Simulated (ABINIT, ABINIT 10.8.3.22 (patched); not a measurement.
# KF (Carobbiite): making up for missing bands

Can a closure trick stand in for empty bands in GW on KF (Carobbiite)?

Main program and level: ABINIT 10.8.3.22 (patched build); PBE and many-body steps on it, plane waves.

## (1) Set-up

Symmetry: Fm-3m, No. 225, cubic system. Conventional cell: a = 5.344 Å, b = 5.344 Å, c = 5.344 Å, α = 90.00°, β = 90.00°, γ = 90.00°. Nearest to K lie 6 F at 2.67 Å. Nearest to F lie 6 K at 2.67 Å. Farther neighbours and most contacts between anions are not listed.

The cell and positions come from the Crystallography Open Database and are kept as given unless a step says otherwise.

## (2) Empty states on the mesh, 4×4×4 mesh, 52 bands

This step: ABINIT 10.8.3.22 (patched build); DFT, PBE, plane waves, norm-conserving pseudopotentials.

The sums over transitions need many empty states on a uniform mesh; this step solves for them.

run.abi reads:

```
acell 3*1.0 Angstrom
rprim 
  -0.000000000000 2.671850000000 2.671850000000
  2.671850000000 -0.000000000000 2.671850000000
  2.671850000000 2.671850000000 0.000000000000
ntypat 2
znucl 19 9
natom 2
typat 1 2
xred 
  0.000000000000 0.000000000000 0.000000000000
  0.500000000000 0.500000000000 0.500000000000
pp_dirpath "pseudos"
pseudos "K.upf, F.upf"
ecut 36
ngkpt 4 4 4
nshiftk 1
shiftk 0 0 0
kptopt 1
chksymbreak 0
iscf -2
irdden 1
istwfk *1
nband 52
nbdbuf 4
tolwfr 1e-09
nstep 60
prtvol 0
indata_prefix "in"
outdata_prefix "out"
tmpdata_prefix "tmp"
```

Run with:

```sh
> abinit run.abi > log
```

Numbers of over 12 decimals in the logs are rounded to 6 here.

The log of the run:

```text
.Version 10.8.3.22 of ABINIT. v10.8.2 released Aug 2026.

 Symmetries : space group Fm -3 m (#225); Bravais cF (face-center cubic)
[... echo of the input left out ...]
== DATASET  1 ==================================================================
-   mpi_nproc: 1, omp_nthreads: -1 (-1 if OMP is not activated)

--- !DatasetInfo
iteration_state: {dtset: 1, }
dimensions: {natom: 2, nkpt: 8, mband: 52, nsppol: 1, nspinor: 1, nspden: 1, mpw: 2685, }
cutoff_energies: {ecut:  36.0, pawecutdg:  -1.0, }
[...]
1.53623    1.62043    1.62043    1.62043    1.89414    1.89414    1.89414    1.92160
   1.94238    1.94238    1.94238    1.98379    1.98379    1.98379    2.04032    2.04032
   2.04032    2.06934    2.06934    2.06934
 prteigrs : prtvol=0 or 1, do not print more k-points.

== END DATASET(S) ==============================================================
================================================================================

 -outvars: echo values of variables after computation  --------
            nband          52
             nkpt           8
          spgroup         225
 [... the other variables as echoed above ...]

 Calculation completed.
```

Elapsed: 18 s, on 1 MPI rank of Arm Neoverse V2, shared host; peak memory 0.07 GiB.

Numbers from this step:

```yaml
gap: 6.200 eV
k_of_the_valence_top: 0, 0, 0
k_of_the_conduction_bottom: 0, 0, 0
least_direct_gap: 6.200 eV
k_points_computed: 8
lowest_point_of_the_top_converged_band_above_the_valence_top: 54.9869 eV
```

On this mesh the gap is 6.200 eV.

The density comes from a self-consistent run that is not shown.

## (3) Screening, 4×4×4 mesh, 48 bands, screening to 122.5 eV

The RPA dielectric matrix is built and inverted for each q.

This step: RPA screening on PBE, plane waves, norm-conserving pseudopotentials.

Edit run.abi of step 2 so:

```diff
@@ -20,10 +20,11 @@
 chksymbreak 0
-iscf -2
-irdden 1
 istwfk *1
-nband 52
-nbdbuf 4
-tolwfr 1e-09
-nstep 60
-prtvol 0
+occopt 1
+irdwfk 1
+optdriver 3
+nband 48
+ecuteps 4.5
+inclvkb 2
+awtr 1
+symchi 1
 indata_prefix "in"
```

Run with:

```sh
> abinit run.abi > log
```

The log of the run:

```text
.Version 10.8.3.22 of ABINIT. v10.8.2 released Aug 2026.

 Symmetries : space group Fm -3 m (#225); Bravais cF (face-center cubic)
[... echo of the input left out ...]
== DATASET  1 ==================================================================
-   mpi_nproc: 1, omp_nthreads: -1 (-1 if OMP is not activated)

--- !DatasetInfo
iteration_state: {dtset: 1, }
dimensions: {natom: 2, nkpt: 8, mband: 48, nsppol: 1, nspinor: 1, nspden: 1, mpw: 2685, }
cutoff_energies: {ecut:  36.0, pawecutdg:  -1.0, }
electrons: {nelect:   1.60000000E+01, charge:   0.00000000E+00, occopt:   1.00000000E+00, tsmear:   1.00000000E-02, }

 SCREENING: Calculation of the susceptibility and dielectric matrices

 Based on a program developped by R.W. Godby, V. Olevano, G. Onida, and L. Reining.
 Incorporated in ABINIT by V. Olevano, G.-M. Rignanese, and M. Torrent.
.Using double precision arithmetic ; gwpc =  8

[... cell and pseudopotentials left out ...]
--------------------------------------------------------------------------------

 ==== K-mesh for the wavefunctions ====
 Number of points in the irreducible wedge :     8
[... list of points left out ...]
 Together with 48 symmetry operations and time-reversal symmetry
 yields    64 points in the full Brillouin Zone.

 ==== Q-mesh for the screening function ====
 Number of points in the irreducible wedge :     8
[... list of points left out ...]
 Together with 48 symmetry operations and time-reversal symmetry
 yields    64 points in the full Brillouin Zone.

 setmesh: FFT mesh size selected  =    25x   25x   25
          total number of points  =        15625

 vcoul_init : cutoff-mode = AUXILIARY_FUNCTION
 q-points for optical limit:   1
     1)      0.000010    0.000020    0.000030

- screening: taking advantage of time-reversal symmetry
- Maximum band index for partially occupied states nbvw = 8
- Remaining bands to be divided among processors   nbcw = 40
- Number of bands treated by each node ~40

 Number of electrons calculated from density =   16.0000; Expected =   16.0000
 average of density, n =  0.062152
 r_s =    1.5661
 omega_plasma =   24.0483 [eV]

 calculating chi0 at frequencies [eV] :
  1    0.000000E+00    0.000000E+00
  2    0.000000E+00    2.404829E+01

--------------------------------------------------------------------------------
  q-point number  1        q = ( 0.000000, 0.000000, 0.000000) [r.l.u.]
--------------------------------------------------------------------------------
[... chi0 elements left out ...]
 For q-point:  0.000010 0.000020 0.000030
  dielectric constant =   1.8936
  dielectric constant without local fields =   2.0933

  Average fulfillment of the sum rule on Im[epsilon] for q-point    1 :     47.00  [%]
[... wings left out ...]
  q-point number  2        q = ( 0.250000, 0.000000, 0.000000) [r.l.u.]
--------------------------------------------------------------------------------
[... chi0 elements left out ...]
  Average fulfillment of the sum rule on Im[epsilon] for q-point    2 :     61.72  [%]

 [... 6 further q-points ...]
```

Elapsed: 14 s, on 1 MPI rank; peak memory 0.18 GiB.

Numbers from this step:

```yaml
eps_infinity_with_local_fields_on_this_mesh_along_the_program_s_q_direction: 1.894
the_same_without_local_fields: 2.093
plasma_frequency: 24.05 eV
plane_waves_in_the_screening_matrix: 113
```

Local fields lower ε∞ by 10 %. On a Γ-centred mesh this coarse the value itself is usually too large, while a short band sum pulls it down.

## (4) 48 bands

The self-energy is evaluated for the states that the input lists, and the levels follow from it, in one-shot runs by the linearised quasiparticle equation.

This step: G0W0 on PBE, plane waves, norm-conserving pseudopotentials.

Edit run.abi of step 3 so:

```diff
@@ -23,8 +23,15 @@
 irdwfk 1
-optdriver 3
+optdriver 4
 nband 48
+gwcalctyp 0
+ecutsigx 36
+symsigma 1
+nkptgw 1
+kptgw 
+  0.0000000000 0.0000000000 0.0000000000
+bdgw 
+  6 12
 ecuteps 4.5
-inclvkb 2
-awtr 1
-symchi 1
+irdscr 1
+ppmodel 1
 indata_prefix "in"
```

Run with:

```sh
> abinit run.abi > log
```

The log of the run:

```text
.Version 10.8.3.22 of ABINIT. v10.8.2 released Aug 2026.

 Symmetries : space group Fm -3 m (#225); Bravais cF (face-center cubic)
[... echo of the input left out ...]
== DATASET  1 ==================================================================
-   mpi_nproc: 1, omp_nthreads: -1 (-1 if OMP is not activated)

--- !DatasetInfo
iteration_state: {dtset: 1, }
dimensions: {natom: 2, nkpt: 8, mband: 48, nsppol: 1, nspinor: 1, nspden: 1, mpw: 2685, }
cutoff_energies: {ecut:  36.0, pawecutdg:  -1.0, }
electrons: {nelect:   1.60000000E+01, charge:   0.00000000E+00, occopt:   1.00000000E+00, tsmear:   1.00000000E-02, }

 SIGMA: Calculation of the GW corrections

 Based on a program developped by R.W. Godby, V. Olevano, G. Onida, and L. Reining.
 Incorporated in ABINIT by V. Olevano, G.-M. Rignanese, and M. Torrent.
.Using double precision arithmetic ; gwpc =  8

[... cell and pseudopotentials left out ...]
--------------------------------------------------------------------------------

 ==== K-mesh for the wavefunctions ====
 Number of points in the irreducible wedge :     8
[... list of points left out ...]
 Together with 48 symmetry operations and time-reversal symmetry
 yields    64 points in the full Brillouin Zone.

 ==== Q-mesh for screening function ====
 Number of points in the irreducible wedge :     8
[... list of points left out ...]
 Together with 48 symmetry operations and time-reversal symmetry
 yields    64 points in the full Brillouin Zone.

 vcoul_init : cutoff-mode = AUXILIARY_FUNCTION
 q-points for optical limit:   1
     1)      0.000010    0.000020    0.000030
 setmesh: FFT mesh size selected  =    40x   40x   40
          total number of points  =        64000

 Number of electrons calculated from density =   16.0000; Expected =   16.0000
 average of density, n =  0.062152
 r_s =    1.5661
 omega_plasma =   24.0483 [eV]

 === KS Band Gaps ===
  >>>> For spin  1
   Minimum direct gap =   6.1994 [eV], located at k-point      :   0.0000  0.0000  0.0000
   Fundamental gap    =   6.1994 [eV], Top of valence bands at :   0.0000  0.0000  0.0000
                                       Bottom of conduction at :   0.0000  0.0000  0.0000
 SIGMA fundamental parameters:
 PLASMON POLE MODEL  1
 number of plane-waves for SigmaX                 2685
 number of plane-waves for SigmaC and W            113
 number of plane-waves for wavefunctions          2685
 number of bands                                    48
 number of independent spin polarizations            1
 number of spinorial components                      1
 number of k-points in IBZ                           8
 number of q-points in IBZ                           8
 number of symmetry operations                      48
 number of k-points in BZ                           64
 number of q-points in BZ                           64
 number of frequencies for dSigma/dE                 9
 frequency step for dSigma/dE [eV]                0.25
 number of omega for Sigma on real axis              0
 max omega for Sigma on real axis  [eV]           0.00
 zcut for avoiding poles [eV]                     0.10

 EPSILON^-1 parameters (SCR file):
 dimension of the eps^-1 matrix on file            113
 dimension of the eps^-1 matrix used               113
 number of plane-waves for wavefunctions          2685
 number of bands                                    48
 number of q-points in IBZ                           8
 number of frequencies                               2
 number of real frequencies                          1
 number of imag frequencies                          1

 matrix elements of self-energy operator (all in [eV])

 Perturbative Calculation

--- !SelfEnergy_ee
iteration_state: {dtset: 1, }
kpoint     : [   0.000,    0.000,    0.000, ]
spin       : 1
KS_gap     :    6.199
QP_gap     :    9.541
Delta_QP_KS:    3.342
data: !SigmaeeData |
     Band     E0 <VxcDFT>   SigX SigC(E0)      Z dSigC/dE  Sig(E)    E-E0       E
        6   0.131 -21.899 -29.492   4.921   0.814  -0.229 -24.074  -2.175  -2.045
        7   0.131 -21.899 -29.492   4.921   0.814  -0.229 -24.074  -2.175  -2.045
        8   0.131 -21.899 -29.492   4.921   0.814  -0.229 -24.074  -2.175  -2.045
        9   6.330  -7.969  -4.003  -2.671   0.900  -0.111  -6.803   1.167   7.497
       10  10.825 -10.841  -4.968  -2.719   0.894  -0.119  -8.022   2.819  13.644
       11  10.825 -10.841  -4.968  -2.719   0.894  -0.119  -8.022   2.819  13.644
       12  10.825 -10.841  -4.968  -2.719   0.894  -0.119  -8.022   2.819  13.644

== END DATASET(S) ==============================================================
================================================================================

 -outvars: echo values of variables after computation  --------
           etotal      0.0000000000E+00
            nband          48
             nkpt           8
          spgroup         225
 [... the other variables as echoed above ...]

 Calculation completed.
```

Wall time 3.7 s (1 MPI rank); peak memory 0.18 GiB.

This step gave:

```
G0W0 gap on the points computed              : 9.542 eV
starting gap on the mesh                     : 6.200 eV
k of the valence top                         : 0, 0, 0
k of the conduction bottom                   : 0, 0, 0
Z at the valence top                         : 0.814
Z at the conduction bottom                   : 0.9
least direct G0W0 gap on the computed points : 9.542 eV
```

The gap on the mesh goes from 6.20 eV to 9.54 eV, a correction of +3.34 eV.

## (5) Screening, 4×4×4 mesh, 16 bands, screening to 122.5 eV

This step: RPA screening on PBE, plane waves, norm-conserving pseudopotentials.

Edit run.abi of step 4 so:

```diff
@@ -23,15 +23,8 @@
 irdwfk 1
-optdriver 4
-nband 48
-gwcalctyp 0
-ecutsigx 36
-symsigma 1
-nkptgw 1
-kptgw 
-  0.0000000000 0.0000000000 0.0000000000
-bdgw 
-  6 12
+optdriver 3
+nband 16
 ecuteps 4.5
-irdscr 1
-ppmodel 1
+inclvkb 2
+awtr 1
+symchi 1
 indata_prefix "in"
```

Run with:

```sh
> abinit run.abi > log
```

The log of the run:

```text
.Version 10.8.3.22 of ABINIT. v10.8.2 released Aug 2026.

 Symmetries : space group Fm -3 m (#225); Bravais cF (face-center cubic)
[... echo of the input left out ...]
== DATASET  1 ==================================================================
-   mpi_nproc: 1, omp_nthreads: -1 (-1 if OMP is not activated)

--- !DatasetInfo
iteration_state: {dtset: 1, }
dimensions: {natom: 2, nkpt: 8, mband: 16, nsppol: 1, nspinor: 1, nspden: 1, mpw: 2685, }
cutoff_energies: {ecut:  36.0, pawecutdg:  -1.0, }
electrons: {nelect:   1.60000000E+01, charge:   0.00000000E+00, occopt:   1.00000000E+00, tsmear:   1.00000000E-02, }

 SCREENING: Calculation of the susceptibility and dielectric matrices

 Based on a program developped by R.W. Godby, V. Olevano, G. Onida, and L. Reining.
 Incorporated in ABINIT by V. Olevano, G.-M. Rignanese, and M. Torrent.
.Using double precision arithmetic ; gwpc =  8

[... cell and pseudopotentials left out ...]
--------------------------------------------------------------------------------

 ==== K-mesh for the wavefunctions ====
 Number of points in the irreducible wedge :     8
[... list of points left out ...]
 Together with 48 symmetry operations and time-reversal symmetry
 yields    64 points in the full Brillouin Zone.

 ==== Q-mesh for the screening function ====
 Number of points in the irreducible wedge :     8
[... list of points left out ...]
 Together with 48 symmetry operations and time-reversal symmetry
 yields    64 points in the full Brillouin Zone.

 setmesh: FFT mesh size selected  =    25x   25x   25
          total number of points  =        15625

 vcoul_init : cutoff-mode = AUXILIARY_FUNCTION
 q-points for optical limit:   1
     1)      0.000010    0.000020    0.000030

- screening: taking advantage of time-reversal symmetry
- Maximum band index for partially occupied states nbvw = 8
- Remaining bands to be divided among processors   nbcw = 8
- Number of bands treated by each node ~8

 Number of electrons calculated from density =   16.0000; Expected =   16.0000
 average of density, n =  0.062152
 r_s =    1.5661
 omega_plasma =   24.0483 [eV]

 calculating chi0 at frequencies [eV] :
  1    0.000000E+00    0.000000E+00
  2    0.000000E+00    2.404829E+01

--------------------------------------------------------------------------------
  q-point number  1        q = ( 0.000000, 0.000000, 0.000000) [r.l.u.]
--------------------------------------------------------------------------------
[... chi0 elements left out ...]
 For q-point:  0.000010 0.000020 0.000030
  dielectric constant =   1.7815
  dielectric constant without local fields =   1.9419

  Average fulfillment of the sum rule on Im[epsilon] for q-point    1 :     15.05  [%]
[... wings left out ...]
  q-point number  2        q = ( 0.250000, 0.000000, 0.000000) [r.l.u.]
--------------------------------------------------------------------------------
[... chi0 elements left out ...]
  Average fulfillment of the sum rule on Im[epsilon] for q-point    2 :     34.94  [%]

 [... 6 further q-points ...]
```

Run time: 4.1 s. Hardware: 1 MPI rank; peak memory 0.14 GiB.

Numbers from this step:

* ε∞ with local fields, on this mesh, along the program's q direction: 1.782
* the same without local fields: 1.942
* plasma frequency: 24.05 eV
* plane waves in the screening matrix: 113

## (6) 16 bands

This step: G0W0 on PBE, plane waves, norm-conserving pseudopotentials.

Edit run.abi of step 5 so:

```diff
@@ -23,8 +23,15 @@
 irdwfk 1
-optdriver 3
+optdriver 4
 nband 16
+gwcalctyp 0
+ecutsigx 36
+symsigma 1
+nkptgw 1
+kptgw 
+  0.0000000000 0.0000000000 0.0000000000
+bdgw 
+  6 12
 ecuteps 4.5
-inclvkb 2
-awtr 1
-symchi 1
+irdscr 1
+ppmodel 1
 indata_prefix "in"
```

Run with:

```sh
> abinit run.abi > log
```

The log of the run:

```text
.Version 10.8.3.22 of ABINIT. v10.8.2 released Aug 2026.

 Symmetries : space group Fm -3 m (#225); Bravais cF (face-center cubic)
[... echo of the input left out ...]
== DATASET  1 ==================================================================
-   mpi_nproc: 1, omp_nthreads: -1 (-1 if OMP is not activated)

--- !DatasetInfo
iteration_state: {dtset: 1, }
dimensions: {natom: 2, nkpt: 8, mband: 16, nsppol: 1, nspinor: 1, nspden: 1, mpw: 2685, }
cutoff_energies: {ecut:  36.0, pawecutdg:  -1.0, }
electrons: {nelect:   1.60000000E+01, charge:   0.00000000E+00, occopt:   1.00000000E+00, tsmear:   1.00000000E-02, }

 SIGMA: Calculation of the GW corrections

 Based on a program developped by R.W. Godby, V. Olevano, G. Onida, and L. Reining.
 Incorporated in ABINIT by V. Olevano, G.-M. Rignanese, and M. Torrent.
.Using double precision arithmetic ; gwpc =  8

[... cell and pseudopotentials left out ...]
--------------------------------------------------------------------------------

 ==== K-mesh for the wavefunctions ====
 Number of points in the irreducible wedge :     8
[... list of points left out ...]
 Together with 48 symmetry operations and time-reversal symmetry
 yields    64 points in the full Brillouin Zone.

 ==== Q-mesh for screening function ====
 Number of points in the irreducible wedge :     8
[... list of points left out ...]
 Together with 48 symmetry operations and time-reversal symmetry
 yields    64 points in the full Brillouin Zone.

 vcoul_init : cutoff-mode = AUXILIARY_FUNCTION
 q-points for optical limit:   1
     1)      0.000010    0.000020    0.000030
 setmesh: FFT mesh size selected  =    40x   40x   40
          total number of points  =        64000

 Number of electrons calculated from density =   16.0000; Expected =   16.0000
[...]
number of q-points in BZ                           64
 number of frequencies for dSigma/dE                 9
 frequency step for dSigma/dE [eV]                0.25
 number of omega for Sigma on real axis              0
 max omega for Sigma on real axis  [eV]           0.00
 zcut for avoiding poles [eV]                     0.10

 EPSILON^-1 parameters (SCR file):
 dimension of the eps^-1 matrix on file            113
 dimension of the eps^-1 matrix used               113
 number of plane-waves for wavefunctions          2685
 number of bands                                    16
 number of q-points in IBZ                           8
 number of frequencies                               2
 number of real frequencies                          1
 number of imag frequencies                          1

 matrix elements of self-energy operator (all in [eV])

 Perturbative Calculation

--- !SelfEnergy_ee
iteration_state: {dtset: 1, }
kpoint     : [   0.000,    0.000,    0.000, ]
spin       : 1
KS_gap     :    6.199
QP_gap     :   10.223
Delta_QP_KS:    4.024
data: !SigmaeeData |
     Band     E0 <VxcDFT>   SigX SigC(E0)      Z dSigC/dE  Sig(E)    E-E0       E
        6   0.131 -21.899 -29.492   4.951   0.798  -0.253 -24.007  -2.109  -1.978
        7   0.131 -21.899 -29.492   4.951   0.798  -0.253 -24.007  -2.109  -1.978
        8   0.131 -21.899 -29.492   4.951   0.798  -0.253 -24.007  -2.109  -1.978
        9   6.330  -7.969  -4.003  -1.864   0.911  -0.098  -6.054   1.915   8.245
       10  10.825 -10.841  -4.968  -1.603   0.907  -0.102  -6.967   3.874  14.699
       11  10.825 -10.841  -4.968  -1.603   0.907  -0.102  -6.967   3.874  14.699
       12  10.825 -10.841  -4.968  -1.603   0.907  -0.102  -6.967   3.874  14.699

== END DATASET(S) ==============================================================
================================================================================

 -outvars: echo values of variables after computation  --------
           etotal      0.0000000000E+00
            nband          16
             nkpt           8
          spgroup         225
 [... the other variables as echoed above ...]

 Calculation completed.
```

Elapsed: 2.6 s, on 1 MPI rank; peak memory 0.17 GiB.

Numbers from this step:

```
G0W0 gap on the points computed              : 10.22 eV
starting gap on the mesh                     : 6.200 eV
k of the valence top                         : 0, 0, 0
k of the conduction bottom                   : 0, 0, 0
Z at the valence top                         : 0.798
Z at the conduction bottom                   : 0.911
least direct G0W0 gap on the computed points : 10.22 eV
```

Against G0W0 in ABINIT (4×4×4 mesh, 48 bands, screening to 122.5 eV, Godby-Needs plasmon pole), the gap moves by +0.681 eV.

[end of part 1 of 2]

[Paths, hosts, dates, memory and timing lines, banners, echoed tables and standing remarks are left out of the program output.]

[Logs are printed without paths, hosts, clocks, repeated set-up lines and the standing remarks that a program may print on its own settings, such as how far it seeks lower states.]

[Runs of the session that timed out or met a known fault of the program may be left out.]

[Hosts, paths, dates, database ids (printed as entryN), source tags and the programs' standing remarks are cut or masked in the printed files.]

[G0W0 gaps are taken among the corrected bands and points alone; a level outside them can change the order at an edge.]

[Where the unnamed code stands beside ABINIT at settings called matched, ABINIT's density can come from a denser mesh and the files from another edition; pairs whose starting gaps differed by over 0.03 eV were left out, so agreement reads better than it is.]
